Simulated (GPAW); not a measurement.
# C K ELNES/XANES of Al4C3 (R-3m) from DFT

Wanted: the C K-edge spectrum of Al4C3 (R-3m), site by site, with its photon-energy scale.

Method: X-ray absorption from dipole matrix elements to empty bands, plane-wave PAW LDA, in GPAW 26.7.0.

This is a report of a sequence of runs, with most program output left out.

The database entry behind the starting cell is an old determination (1934), so it need not match the best structure at ambient conditions.

## (1) Set-up

The structure is trigonal, space group R-3m (No. 166). Conventional cell: a = 3.329 Å, b = 3.329 Å, c = 24.980 Å, α = 90.00°, β = 90.00°, γ = 120.00°. Nearest to Al lie 4 C at 1.90 to 2.17 Å. Al has 4 C at 1.94 to 2.22 Å nearest. C has 6 Al at 2.17 Å nearest. Nearest to C lie 5 Al at 1.90 to 2.22 Å. Farther neighbours are not listed.

Structure file:

```cif
data_structure
_symmetry_space_group_name_H-M 'P 1'
_symmetry_Int_Tables_number 1
_cell_length_a 8.5456
_cell_length_b 8.5456
_cell_length_c 8.5456
_cell_angle_alpha 22.464
_cell_angle_beta 22.464
_cell_angle_gamma 22.464
_cell_volume 79.92
loop_
_atom_site_label
_atom_site_type_symbol
_atom_site_fract_x
_atom_site_fract_y
_atom_site_fract_z
_atom_site_occupancy
Al1 Al 0.70700 0.70700 0.70700 1
Al2 Al 0.29300 0.29300 0.29300 1
Al3 Al 0.87200 0.87200 0.87200 1
Al4 Al 0.12800 0.12800 0.12800 1
C5 C 0.00000 0.00000 0.00000 1
C6 C 0.78300 0.78300 0.78300 1
C7 C 0.21700 0.21700 0.21700 1
```

## (2) The field without a hole

A plain self-consistent run shows whether there is a gap, which decides the set-up of the core-hole run.

The input, scf.py:

```python
import numpy as np
from ase import Atoms
from ase.parallel import parprint, paropen
from gpaw import GPAW, PW, FermiDirac, Mixer, MixerDif, setup_paths
from gpaw.test import gen
setup_paths.insert(0, '.')
gen('C', name='nch1s', xcname='LDA', corehole=(1, 0, 0), write_xml=True)
from gpaw.mpi import world
world.barrier()

atoms = Atoms('Al4C3',
    cell=[[1.6645, 0.96099952, 8.32666667],
     [-1.6645, 0.96099952, 8.32666667],
     [0, -1.92199905, 8.32666667]],
    scaled_positions=[[0.707, 0.707, 0.707],
     [0.293, 0.293, 0.293],
     [0.872, 0.872, 0.872],
     [0.128, 0.128, 0.128],
     [0, 0, 0],
     [0.783, 0.783, 0.783],
     [0.217, 0.217, 0.217]],
    pbc=True)
atoms.calc = calc = GPAW(legacy_gpaw=True, mode=PW(430), xc='LDA', setups={4: 'nch1s'},
    kpts={'size': (9, 9, 9), 'gamma': True}, occupations=FermiDirac(0.05),
    charge=0, mixer=Mixer(0.1, 5, 50), maxiter=150,
    convergence={'density': 0.0001}, txt='scf.txt')
energy = atoms.get_potential_energy() + calc.get_reference_energy()
ef = calc.get_fermi_level()
out = dict(energy=energy, fermi=ef, forces=atoms.get_forces().tolist())
parprint(f'all-electron energy {energy:.4f} eV, Fermi level {ef:.4f} eV')
ev = np.array([[calc.get_eigenvalues(k, s) for k in range(len(calc.get_ibz_k_points()))] for s in range(calc.get_number_of_spins())])
out['homo'], out['lumo'], out['counts'] = ev[ev < ef].max(), ev[ev > ef].min(), sorted(set((ev < ef).sum((0, 2)).tolist()))
out['filled'] = (ev[:, 0] < ef).sum(1).tolist()
import json
with paropen('out.json', 'w') as f:
    json.dump(out, f)
```

Command:

```bash
$ OMP_NUM_THREADS=1 mpirun -n 4 gpaw python scf.py
```

Wall time 2.7 min (4 MPI ranks of Intel Xeon Platinum 8559C (Emerald Rapids), shared host); peak memory 0.34 GiB.

The mesh shows a gap of 1.54 eV, so the hole is first treated in a charged cell, without the excited electron.

## (3) Spectrum without a core hole, C atom 5

This cheap baseline ignores the attraction of the hole: it shows the absorber's empty states as they are in the ground state. The data set with a hole of occupation 0 only carries the core orbital.

The absorber has 6 Al at 2.17 Å (distorted octahedral, site symmetry -3m).

The input, xas.py:

```python
import numpy as np
from ase import Atoms
from ase.parallel import parprint, paropen
from gpaw import GPAW, PW, FermiDirac, Mixer, MixerDif, setup_paths
from gpaw.test import gen
setup_paths.insert(0, '.')
gen('C', name='nch1s', xcname='LDA', corehole=(1, 0, 0), write_xml=True)
from gpaw.mpi import world
world.barrier()

atoms = Atoms('Al4C3',
    cell=[[1.6645, 0.96099952, 8.32666667],
     [-1.6645, 0.96099952, 8.32666667],
     [0, -1.92199905, 8.32666667]],
    scaled_positions=[[0.707, 0.707, 0.707],
     [0.293, 0.293, 0.293],
     [0.872, 0.872, 0.872],
     [0.128, 0.128, 0.128],
     [0, 0, 0],
     [0.783, 0.783, 0.783],
     [0.217, 0.217, 0.217]],
    pbc=True)
atoms.calc = calc = GPAW(legacy_gpaw=True, mode=PW(430), xc='LDA', setups={4: 'nch1s'},
    kpts={'size': (9, 9, 9), 'gamma': True}, occupations=FermiDirac(0.02),
    charge=0, mixer=Mixer(0.1, 5, 50), maxiter=150,
    convergence={'density': 0.0001}, txt='scf.txt')
energy = atoms.get_potential_energy() + calc.get_reference_energy()
ef = calc.get_fermi_level()
out = dict(energy=energy, fermi=ef, forces=atoms.get_forces().tolist())
parprint(f'all-electron energy {energy:.4f} eV, Fermi level {ef:.4f} eV')
ev = np.array([[calc.get_eigenvalues(k, s) for k in range(len(calc.get_ibz_k_points()))] for s in range(calc.get_number_of_spins())])
out['homo'], out['lumo'], out['counts'] = ev[ev < ef].max(), ev[ev > ef].min(), sorted(set((ev < ef).sum((0, 2)).tolist()))
out['filled'] = (ev[:, 0] < ef).sum(1).tolist()

from ase.units import Ha
from gpaw.xas import dipole_matrix_elements
nb = int(calc.get_number_of_electrons() / 2) + 51
top, nb = nb, nb + 8 + nb // 12
nscf = calc.fixed_density(kpts={'size': (6, 6, 6), 'gamma': True}, nbands=nb,
    convergence={'bands': top, 'eigenstates': 1e-5}, maxiter=60, txt='nscf.txt')
cell = atoms.cell.array
ops = [cell.T @ U.T @ np.linalg.inv(cell.T) for U in nscf.wfs.kd.symmetry.op_scc]
filled = [12]  # bands filled in the ground state, by spin
E = np.arange(-25, 34, 0.1)
fwhm = np.interp(E, [4, 25], [0.9, 3.5])
Y, X, zero, highest = 0, 0, 1e9, 1e9
for spin in range(nscf.get_number_of_spins()):
    wfs = nscf.wfs
    A = dipole_matrix_elements(wfs.setups[4])
    eps = np.zeros((wfs.kd.nibzkpts, nb))
    d = np.zeros((3, A.shape[1], wfs.kd.nibzkpts, nb), complex)
    for kpt in wfs.kpt_u:
        if kpt.s == spin and 4 in kpt.P_ani:
            eps[kpt.k] = kpt.eps_n * Ha
            d[:, :, kpt.k] = (kpt.weight * wfs.nspins / 2) ** 0.5 * np.inner(A, kpt.P_ani[4])
    world.sum(eps)
    world.sum(d)
    T = np.einsum('amkn,bmkn->abkn', d, d.conj()).real
    T = sum(np.einsum('ai,ijkn,bj->abkn', R, T, R) for R in ops) / len(ops)
    empty = np.ones_like(eps, bool) & (np.arange(nb) >= filled[spin])
    zero, highest = min(zero, eps[empty].min()), min(highest, eps[:, top - 1].min())
    lines = [(eps, T, empty)] if spin == 0 else lines + [(eps, T, empty)]
for eps, T, empty in lines:
    f = np.einsum('aakn->akn', T).reshape(3, -1)
    x = eps.ravel() - zero
    w = np.interp(x, E, fwhm) / 2.35482
    g = np.exp(-0.5 * ((E[:, None] - x) / w) ** 2) / (w * (2 * np.pi) ** 0.5)
    Y = Y + (f * empty.ravel()) @ g.T
    X = X + (f * ~empty.ravel()) @ g.T
out.update(E=E.round(2).tolist(), xas=Y.tolist(), xes=X.tolist(), zero=zero, valid=highest - zero, nk=len(eps), nb=nb)
for i in range(0, len(E), 10):
    parprint(f'{E[i]:7.2f}', *(f'{v:10.3e}' for v in Y[:, i]))
import json
with paropen('out.json', 'w') as f:
    json.dump(out, f)
```

Command:

```bash
$ OMP_NUM_THREADS=1 mpirun -n 4 gpaw python xas.py
```

Elapsed: 4.3 min, on 4 MPI ranks; peak memory 0.47 GiB.

The C K spectrum, C atom 5, no core hole (energy from the lowest empty level; intensity scaled to a mean of 1 over the first 20 eV; polarised curves are means over the symmetry-equivalent atoms):

```csv
E (eV),isotropic,ε ⊥ c,ε ∥ c
-2.0,0.00,0.00,0.00
-1.4,0.00,0.00,0.00
-0.8,0.00,0.00,0.00
-0.2,0.00,0.00,0.01
0.4,0.07,0.05,0.10
1.0,0.25,0.26,0.23
1.6,0.27,0.21,0.39
2.2,0.69,0.47,1.12
2.8,1.12,1.17,1.01
3.4,1.23,1.39,0.91
4.0,1.50,1.36,1.77
4.6,1.45,1.06,2.24
5.2,1.58,1.16,2.42
5.8,1.90,1.70,2.30
6.4,1.58,1.65,1.43
7.0,1.70,2.06,0.99
7.6,1.85,2.23,1.09
8.2,1.50,1.70,1.10
8.8,1.27,1.48,0.86
9.4,1.22,1.47,0.71
10.0,1.23,1.43,0.82
10.6,1.09,1.18,0.90
11.2,0.80,0.80,0.78
11.8,0.55,0.53,0.59
12.4,0.41,0.39,0.46
13.0,0.36,0.31,0.46
13.6,0.36,0.28,0.53
14.2,0.42,0.32,0.63
14.8,0.52,0.41,0.75
15.4,0.64,0.52,0.86
16.0,0.73,0.63,0.93
16.6,0.82,0.75,0.97
17.2,0.92,0.89,0.99
17.8,1.07,1.08,1.04
18.4,1.23,1.27,1.13
19.0,1.35,1.41,1.24
19.6,1.38,1.43,1.30
20.2,1.31,1.34,1.25
20.8,1.18,1.22,1.09
21.4,1.02,1.09,0.89
22.0,0.87,0.96,0.71
22.6,0.75,0.83,0.59
23.2,0.66,0.72,0.54
23.8,0.60,0.64,0.52
24.4,0.57,0.59,0.52
25.0,0.56,0.57,0.52
25.6,0.55,0.56,0.52
26.2,0.53,0.54,0.52
26.8,0.52,0.53,0.50
27.4,0.50,0.51,0.49
28.0,0.49,0.50,0.48
28.6,0.48,0.48,0.47
```

Main maxima below 24 eV (height): 4.2 eV (1.59), 5.7 eV (1.90), 7.5 eV (1.87) and 19.5 eV (1.38). A K edge sees empty p states on the absorber.

The same matrix elements for filled bands give the C K emission of C atom 5 (ground-state approximation; energy from the lowest empty level, largest value 1):

| E (eV) | emission |
| --- | --- |
| -24.00 | 0.00 |
| -23.25 | 0.00 |
| -22.50 | 0.00 |
| -21.75 | 0.00 |
| -21.00 | 0.00 |
| -20.25 | 0.00 |
| -19.50 | 0.00 |
| -18.75 | 0.00 |
| -18.00 | 0.00 |
| -17.25 | 0.00 |
| -16.50 | 0.00 |
| -15.75 | 0.00 |
| -15.00 | 0.00 |
| -14.25 | 0.00 |
| -13.50 | 0.01 |
| -12.75 | 0.01 |
| -12.00 | 0.01 |
| -11.25 | 0.01 |
| -10.50 | 0.00 |
| -9.75 | 0.00 |
| -9.00 | 0.07 |
| -8.25 | 0.31 |
| -7.50 | 0.35 |
| -6.75 | 0.27 |
| -6.00 | 0.50 |
| -5.25 | 0.55 |
| -4.50 | 0.78 |
| -3.75 | 0.96 |
| -3.00 | 0.97 |
| -2.25 | 0.66 |
| -1.50 | 0.11 |
| -0.75 | 0.00 |
| 0.00 | 0.00 |
| 0.75 | 0.00 |
| 1.50 | 0.00 |
| 2.25 | 0.00 |
| 3.00 | 0.00 |

Emission maxima: -7.8 eV (0.38), -5.6 eV (0.61), -4.0 eV (1.00) and -2.8 eV (0.97).

## (4) Spectrum without a core hole, C atom 6

The absorber has 1 Al at 1.90 Å, 3 Al at 1.94 Å and 1 Al at 2.22 Å (distorted trigonal bipyramidal, site symmetry 3m).

xas.py: that of step 3 with these lines changed.

```diff
@@ -22,3 +22,3 @@
     pbc=True)
-atoms.calc = calc = GPAW(legacy_gpaw=True, mode=PW(430), xc='LDA', setups={4: 'nch1s'},
+atoms.calc = calc = GPAW(legacy_gpaw=True, mode=PW(430), xc='LDA', setups={5: 'nch1s'},
     kpts={'size': (9, 9, 9), 'gamma': True}, occupations=FermiDirac(0.02),
@@ -48,3 +48,3 @@
     wfs = nscf.wfs
-    A = dipole_matrix_elements(wfs.setups[4])
+    A = dipole_matrix_elements(wfs.setups[5])
     eps = np.zeros((wfs.kd.nibzkpts, nb))
@@ -52,5 +52,5 @@
     for kpt in wfs.kpt_u:
-        if kpt.s == spin and 4 in kpt.P_ani:
+        if kpt.s == spin and 5 in kpt.P_ani:
             eps[kpt.k] = kpt.eps_n * Ha
-            d[:, :, kpt.k] = (kpt.weight * wfs.nspins / 2) ** 0.5 * np.inner(A, kpt.P_ani[4])
+            d[:, :, kpt.k] = (kpt.weight * wfs.nspins / 2) ** 0.5 * np.inner(A, kpt.P_ani[5])
     world.sum(eps)
```

It took 4.5 min on 4 MPI ranks; peak memory 0.47 GiB; 18 min of CPU time.

The C K spectrum, C atom 6, no core hole (energy from the lowest empty level; intensity scaled to a mean of 1 over the first 20 eV; polarised curves are means over the symmetry-equivalent atoms):

```csv
E (eV),isotropic,ε ⊥ c,ε ∥ c
-2.0,0.00,0.00,0.00
-1.4,0.00,0.00,0.00
-0.8,0.00,0.00,0.00
-0.2,0.02,0.01,0.03
0.4,0.07,0.05,0.12
1.0,0.25,0.16,0.43
1.6,0.28,0.19,0.46
2.2,0.49,0.40,0.68
2.8,0.66,0.49,1.00
3.4,0.76,0.64,1.00
4.0,0.87,0.85,0.92
4.6,0.82,0.88,0.72
5.2,0.92,1.02,0.73
5.8,1.17,1.30,0.91
6.4,1.24,1.33,1.06
7.0,1.56,1.49,1.70
7.6,2.15,2.02,2.43
8.2,2.32,2.22,2.51
8.8,2.12,2.01,2.35
9.4,1.89,1.73,2.21
10.0,1.65,1.53,1.90
10.6,1.39,1.38,1.42
11.2,1.15,1.23,0.98
11.8,0.96,1.09,0.70
12.4,0.85,0.98,0.57
13.0,0.79,0.92,0.53
13.6,0.75,0.85,0.55
14.2,0.69,0.74,0.59
14.8,0.62,0.61,0.65
15.4,0.61,0.55,0.73
16.0,0.65,0.57,0.82
16.6,0.73,0.64,0.90
17.2,0.80,0.73,0.96
17.8,0.87,0.80,0.99
18.4,0.93,0.88,1.02
19.0,1.00,0.97,1.05
19.6,1.06,1.05,1.08
20.2,1.11,1.10,1.12
20.8,1.14,1.11,1.18
21.4,1.16,1.11,1.26
22.0,1.19,1.11,1.35
22.6,1.22,1.12,1.42
23.2,1.26,1.16,1.46
23.8,1.30,1.22,1.45
24.4,1.34,1.30,1.41
25.0,1.37,1.38,1.34
25.6,1.38,1.43,1.27
26.2,1.36,1.43,1.20
26.8,1.30,1.39,1.12
27.4,1.21,1.30,1.04
28.0,1.11,1.19,0.95
28.6,1.00,1.07,0.87
```

Main maxima below 24 eV (height): 4.2 eV (0.89) and 8.1 eV (2.33). 

The same matrix elements for filled bands give the C K emission of C atom 6 (ground-state approximation; energy from the lowest empty level, largest value 1):

```
E (eV)  emission
-24.00      0.00
-23.25      0.00
-22.50      0.00
-21.75      0.00
-21.00      0.00
-20.25      0.00
-19.50      0.00
-18.75      0.00
-18.00      0.00
-17.25      0.00
-16.50      0.00
-15.75      0.00
-15.00      0.00
-14.25      0.00
-13.50      0.00
-12.75      0.01
-12.00      0.01
-11.25      0.01
-10.50      0.00
 -9.75      0.00
 -9.00      0.01
 -8.25      0.04
 -7.50      0.17
 -6.75      0.30
 -6.00      0.28
 -5.25      0.30
 -4.50      0.39
 -3.75      0.62
 -3.00      0.99
 -2.25      0.85
 -1.50      0.32
 -0.75      0.02
  0.00      0.00
  0.75      0.00
  1.50      0.00
  2.25      0.00
  3.00      0.00
```

Emission maxima: -2.8 eV (1.00).

## (5) Supercell without a hole, the energy reference

The photon energy needs a difference of total energies, so the cell and mesh of the coming hole run are first run without a hole.

scf.py: that of step 2 with these lines changed.

```diff
@@ -10,16 +10,37 @@
 
-atoms = Atoms('Al4C3',
-    cell=[[1.6645, 0.96099952, 8.32666667],
-     [-1.6645, 0.96099952, 8.32666667],
-     [0, -1.92199905, 8.32666667]],
-    scaled_positions=[[0.707, 0.707, 0.707],
-     [0.293, 0.293, 0.293],
-     [0.872, 0.872, 0.872],
-     [0.128, 0.128, 0.128],
+atoms = Atoms('Al16C12',
+    cell=[[6.658, 0, 0],
+     [3.329, -5.76599714, 0],
+     [-3.329, 1.92199905, -8.32666667]],
+    scaled_positions=[[0.293, 0.293, 0.879],
+     [0.293, 0.793, 0.879],
+     [0.793, 0.293, 0.879],
+     [0.793, 0.793, 0.879],
+     [0.707, 0.707, 0.121],
+     [0.707, 0.207, 0.121],
+     [0.207, 0.707, 0.121],
+     [0.207, 0.207, 0.121],
+     [0.128, 0.128, 0.384],
+     [0.128, 0.628, 0.384],
+     [0.628, 0.128, 0.384],
+     [0.628, 0.628, 0.384],
+     [0.872, 0.872, 0.616],
+     [0.872, 0.372, 0.616],
+     [0.372, 0.872, 0.616],
+     [0.372, 0.372, 0.616],
      [0, 0, 0],
-     [0.783, 0.783, 0.783],
-     [0.217, 0.217, 0.217]],
+     [0, 0.5, 0],
+     [0.5, 0, 0],
+     [0.5, 0.5, 0],
+     [0.217, 0.217, 0.651],
+     [0.217, 0.717, 0.651],
+     [0.717, 0.217, 0.651],
+     [0.717, 0.717, 0.651],
+     [0.783, 0.783, 0.349],
+     [0.783, 0.283, 0.349],
+     [0.283, 0.783, 0.349],
+     [0.283, 0.283, 0.349]],
     pbc=True)
-atoms.calc = calc = GPAW(legacy_gpaw=True, mode=PW(430), xc='LDA', setups={4: 'nch1s'},
-    kpts={'size': (9, 9, 9), 'gamma': True}, occupations=FermiDirac(0.05),
+atoms.calc = calc = GPAW(legacy_gpaw=True, mode=PW(430), xc='LDA', setups={16: 'nch1s'},
+    kpts={'size': (3, 3, 3), 'gamma': True}, occupations=FermiDirac(0.02),
     charge=0, mixer=Mixer(0.1, 5, 50), maxiter=150,
```

Command:

```bash
$ OMP_NUM_THREADS=1 mpirun -n 4 gpaw python scf.py
```

Wall time 83 s (4 MPI ranks); peak memory 0.35 GiB.

Reference energy: -117671.563 eV with the cores included.

(Continued in part 2 of 2.)

[Logs are printed without paths, hosts, clocks, repeated set-up lines and the standing remarks that a program may print on its own settings, such as how far it seeks lower states.]

[Hosts, paths, dates, database ids (printed as entryN), source tags and the programs' standing remarks are cut or masked in the printed files.]

[Lists of maxima count a maximum above −3 eV only where it reaches 4 % of the highest in the window and stands out from its surroundings by 2 % of it (1.5 % where it reaches 55 %); shoulders and weaker maxima are passed over, and of the rest the first, up to two pre-edge ones and the few strongest are named.]
